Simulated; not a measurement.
## Si2Ni (Fm-3m): stress along the axis against strain, fitted and tested on a withheld row

System: Si2Ni (Fm-3m), 2 Si and 1 Ni in the cell. From the study “Si2Ni (Fm-3m) under uniaxial strain along [001]”.

Method: DFT PBEsol, scalar-relativistic, plane waves, PAW; PAW set soft_1. Settings shared by all rows: cutoff 420 eV. The runs are without spin polarisation, although Ni often carries a moment. The PAW files were made for PBE; the program adapts parts of them to the functional of the run, but their partial waves stay those of PBE, an approximation that was not tested in this session. Only the zone centre was solved, so an instability at another wavevector cannot show here.

Stress is positive in compression; energies are extrapolated to zero smearing, and E0 is that at rest; the edges not held and the atoms are relaxed in each cell; all runs use 16×16×16 k points and Methfessel-Paxton smearing of 0.2 eV.

Results; the value marked ? is withheld:

| strain (%) | stress along the axis (GPa) |
| --- | --- |
| -4 | 3.431 |
| -3 | 2.454 |
| -2 | 1.567 |
| -1 | ? |
| 0 | 0.000 |
| 1 | -0.765 |
| 2 | -1.564 |
| 3 | -2.453 |
| 4 | -3.433 |

**Question.** What stress along the axis should the row at strain = -1 % hold? Fit a suitable law to the other rows.

**Law.** Hooke's law makes the stress proportional to the strain at first, and higher-order elasticity bends the line, so a cubic is fitted; stress is positive in compression. In symbols, σ = c0 + c1 x + c2 x² + c3 x³, x in %, with stress along the axis in GPa.

**Fit.** Least squares on 8 rows gives c0 = 0.0015527, c1 = -0.76093, c2 = -1.4227e-4 and c3 = -0.0060968.

| strain (%) | computed | fit | computed − fit |
| --- | --- | --- | --- |
| -4 | 3.431 | 3.4332 | -0.0022 |
| -3 | 2.454 | 2.4477 | 0.0063 |
| -2 | 1.567 | 1.5716 | -0.0046 |
| 0 | 0.000 | 0.0016 | -0.0016 |
| 1 | -0.765 | -0.7656 | 0.0006 |
| 2 | -1.564 | -1.5697 | 0.0057 |
| 3 | -2.453 | -2.4471 | -0.0059 |
| 4 | -3.433 | -3.4346 | 0.0016 |

The slope at zero strain gives a Young’s modulus of −100 c1 = 76.1 GPa along [001].

**Prediction.** At strain = -1 % the law predicts 0.7684 GPa. The computed value is 0.755 GPa, 0.0134 below the prediction (1.7 % of it). The row lies between fitted rows, so this is an interpolation. The miss is 3.2 times the rms residual of the fit, 0.0042.

Measured cost of this study's runs, whether or not they are used above (PBEsol, Si2Ni, 3 atoms, cutoff 420 eV), all on 4 threads of Arm Neoverse V2, shared host:

| run | k-mesh | runs | wall time |
| --- | --- | --- | --- |
| cell relaxation | 14×14×14 | 1 | 4.2 s |
| cell relaxation | 16×16×16 | 9 | 5.1 to 14 s each |
| DFPT phonons | 16×16×16 | 9 | 16 to 43 s each |

[Hosts, paths, dates, database ids (printed as entryN), source tags and the programs' standing remarks are cut or masked in the printed files.]
